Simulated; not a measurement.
# Collinear magnetic orders of MnHg

Does MnHg prefer parallel or opposed moments?

Program: an electronic-structure code. Level of theory: LDA; plane-wave spin-polarised DFT, collinear, default PAW files, self-consistent single point. Results are calculated unless marked as measured.

Most raw output is cut from this account.

**1. The starting structure**

It takes space group Pm-3m (No. 221, cubic). The conventional cell has a = 3.315 Å, b = 3.315 Å, c = 3.315 Å, α = 90.00°, β = 90.00°, γ = 90.00°. Nearest to Mn lie 8 Hg at 2.87 Å. Nearest to Hg lie 8 Mn at 2.87 Å. Farther neighbours are not listed.

Coordinates:

```cif
data_structure
_symmetry_space_group_name_H-M 'P 1'
_symmetry_Int_Tables_number 1
_cell_length_a 3.3150
_cell_length_b 3.3150
_cell_length_c 3.3150
_cell_angle_alpha 90.000
_cell_angle_beta 90.000
_cell_angle_gamma 90.000
_cell_volume 36.43
loop_
_atom_site_label
_atom_site_type_symbol
_atom_site_fract_x
_atom_site_fract_y
_atom_site_fract_z
_atom_site_occupancy
Mn1 Mn 0.50000 0.50000 0.50000 1
Hg2 Hg 0.00000 0.00000 0.00000 1
```

**2. Start 1: ferro +**

The density is converged from the given moments; the state reached depends on that start.

All moments start parallel, the simplest order.

Input file input.yaml:

```yaml
crystal:
  lattice:
    - [3.315, 0.0, 0.0]
    - [0.0, 3.315, 0.0]
    - [0.0, 0.0, 3.315]
  atoms:
    - { symbol: Mn, position: [0.5, 0.5, 0.5], spin: 3.5 }
    - { symbol: Hg, position: [0.0, 0.0, 0.0] }
magnetization:
  spin_polarized: true
kpoints:
  mp_grid: { grid: [12, 12, 12] }
hamiltonian:
  xc: lda
scf:
  occupations: { method: fermi_dirac, width: 0.1 }
  lower_state_search: "off"
checkpoint:
  write: ground.run
  compress: false
  write_wavefunctions: false
  write_every: 100000
```

Started as:

```bash
dft run input.yaml --threads 2 --pin off --max-ram 5120MiB --backend cpu --events-out ev --progress --plain --runs-dir out
```

Elapsed: 3.7 s, on 2 threads of Arm Neoverse V1, shared host; peak memory 0.37 GiB.

Site moment by atom:

```csv
atom,site moment (μB)
Mn1,3.73
Hg2,-0.02
```

The run ends ferromagnetic, with moments up to 3.73 μB.

**3. Order 2, typed as antiferro q=(0,1/2,1/2) +−**

Wavevectors q are in fractions of the reciprocal vectors of the first cell as typed.

Now an order with opposed moments, at the same cutoff and smearing.

The cell is doubled to 4 atoms to hold this order.

input.yaml, the sections that differ from step 2:

```yaml
crystal:
  lattice:
    - [3.315, 0.0, 0.0]
    - [0.0, 6.63, 0.0]
    - [0.0, 3.315, 3.315]
  atoms:
    - { symbol: Mn, position: [0.5, 0.0, 0.5], spin: 3.5 }
    - { symbol: Mn, position: [0.5, 0.5, 0.5], spin: -3.5 }
    - { symbol: Hg, position: [0.0, 0.0, 0.0] }
    - { symbol: Hg, position: [0.0, 0.5, 0.0] }
kpoints:
  mp_grid: { grid: [12, 6, 12] }
# magnetization, hamiltonian, scf, checkpoint: as in step 2
```

The job ended after 21 s (2 threads; peak memory 0.72 GiB; 43 s of CPU time).

Site moment by atom:

```csv
atom,site moment (μB)
Mn1,3.77
Mn2,-3.77
Hg3,0.00
Hg4,0.00
```

The run ends antiferromagnetic, with moments up to 3.77 μB, 32.6 meV an atom above the first run in free energy.

**4. Run 3 (antiferro q=(1/2,1/2,1/2) +−)**

This order needs a doubled cell of 4 atoms.

This run holds the same structure in another cell (a 3.315 → 6.630 Å, b 6.630 → 4.688 Å, α 45.0 → 60.0°, β 90.0 → 45.0°, γ 90.0 → 45.0°).

input.yaml, the sections that differ from step 3:

```yaml
crystal:
  lattice:
    - [6.63, 0.0, 0.0]
    - [3.315, 3.315, 0.0]
    - [3.315, 0.0, 3.315]
  atoms:
    - { symbol: Mn, position: [0.75, 0.5, 0.5], spin: 3.5 }
    - { symbol: Mn, position: [0.25, 0.5, 0.5], spin: -3.5 }
    - { symbol: Hg, position: [0.0, 0.0, 0.0] }
    - { symbol: Hg, position: [0.5, 0.0, 0.0] }
kpoints:
  mp_grid: { grid: [6, 12, 12] }
# magnetization, hamiltonian, scf, checkpoint: as in step 3
```

Wall time 12 s (2 threads); peak memory 0.5 GiB.

Site moment by atom:

```csv
atom,site moment (μB)
Mn1,3.77
Mn2,-3.77
Hg3,0.00
Hg4,0.00
```

The run ends antiferromagnetic, with moments up to 3.77 μB, 45.7 meV an atom below the first run in free energy.

**5. Run 4 (antiferro q=(0,0,1/2) +−)**

This order needs a doubled cell of 4 atoms.

This run holds the same structure in another cell (a 6.630 → 3.315 Å, b 4.688 → 3.315 Å, c 4.688 → 6.630 Å, α 60.0 → 90.0°, β 45.0 → 90.0°, γ 45.0 → 90.0°).

input.yaml, the sections that differ from step 4:

```yaml
crystal:
  lattice:
    - [3.315, 0.0, 0.0]
    - [0.0, 3.315, 0.0]
    - [0.0, 0.0, 6.63]
  atoms:
    - { symbol: Mn, position: [0.5, 0.5, 0.25], spin: 3.5 }
    - { symbol: Mn, position: [0.5, 0.5, 0.75], spin: -3.5 }
    - { symbol: Hg, position: [0.0, 0.0, 0.0] }
    - { symbol: Hg, position: [0.0, 0.0, 0.5] }
kpoints:
  mp_grid: { grid: [12, 12, 6] }
# magnetization, hamiltonian, scf, checkpoint: as in step 4
```

Elapsed: 21 s, on 2 threads; peak memory 0.71 GiB; 41 s of CPU time.

The run ends antiferromagnetic, with moments up to 3.75 μB, 22.7 meV an atom below the first run in free energy.

**6. Energies of the orders**

Lowest of the starts tried; no proof of the ground state. Ranking, by row:

```csv
typed order,final state,order kept,energy over the lowest (meV an atom),energy (meV a magnetic atom),largest moment (μB),net moment (μB a cell),atoms
"antiferro q=(1/2,1/2,1/2) +-",antiferromagnetic,yes,0,0,3.768,0,4
"antiferro q=(0,0,1/2) +-",antiferromagnetic,yes,22.96,45.92,3.748,0,4
ferro +,ferromagnetic,yes,45.7,91.41,3.729,3.783,2
"antiferro q=(0,1/2,1/2) +-",antiferromagnetic,yes,78.31,156.6,3.77,0,4
```

**7. Do the couplings give these energies?**

Couplings from a run on the lowest state (constrained moments), the nearest shells, then any above a tenth of the largest J:

```csv
pair,distance (Å),mean J (meV),range within the shell (meV)
Mn–Mn,3.31,5.72,0
Mn–Mn,4.69,8.71,0
Mn–Mn,5.74,-6.14,0
Mn–Mn,6.63,0.723,0
Mn–Mn,7.41,1.14,0
Mn–Mn,8.12,-1.10,0
Mn–Mn,9.38,-0.481,0
Mn–Mn,9.95,-0.182,0.18
```

With E = −Σ J e·e over ordered pairs, summed pair by pair out to 11.48 Å, the orders cost (meV a magnetic atom):

```csv
typed order,self-consistent,from the couplings
"antiferro q=(1/2,1/2,1/2) +-",0.0,0.0
"antiferro q=(0,0,1/2) +-",45.9,29.6
ferro +,91.4,-18.8
"antiferro q=(0,1/2,1/2) +-",156.6,160.6
```

**8. Summary of results**

```yaml
lowest_state_found: antiferromagnetic (typed antiferro q=(1/2,1/2,1/2) +−)
largest_site_moment_in_that_state: 3.77 μB
net_moment_a_cell_in_that_state: 0 μB
next_state: antiferromagnetic, 45.9 meV a magnetic atom higher
```

Of the runs that finished, the antiferromagnetic state from the start «antiferro q=(1/2,1/2,1/2) +−» lies lowest, with moments up to 3.77 μB, 46 meV a magnetic atom below the next, another antiferromagnetic state. The moments on Mn change by no more than 2 % between the orders, so they keep their size. A coupling run on the lowest state with moments reads a negative rotation (-43 meV a cell at q = (0.00, 0.00, 0.25) of its cell, a point of a coarse mesh), so another order, collinear or not, may lie lower; for orders in the ranking the self-consistent energies outweigh this reading. The couplings rank the orders otherwise than the self-consistent runs; why was not tested. These are free energies at a smearing of 0.1 eV; extrapolated to zero width the step to the next state is 54.0 meV a magnetic atom.

What this leaves open: Only free energies at a smearing of 0.1 eV are compared; with states at the Fermi level the differences shift at zero width. Only 4 distinct collinear end states were compared; further patterns, canted and longer-period orders are not in the ranking. The cell is a database entry; whether it is the phase that this substance takes at low temperature was not checked, so the results belong to this structure alone. The program's own search for lower states was off in the run that this rests on.

[Logs and program files are shortened in this print: banners, set-up blocks, solver, clock and traceback lines can be left out without a mark of their own.]

[Logs are printed without paths, hosts, clocks, repeated set-up lines and the standing remarks that a program may print on its own settings, such as how far it seeks lower states.]

[Hosts, paths, dates, database ids (printed as entryN), source tags and the programs' standing remarks are cut or masked in the printed files.]

[Where a cell is said to come from a database of computed structures, the database is the Materials Project.]
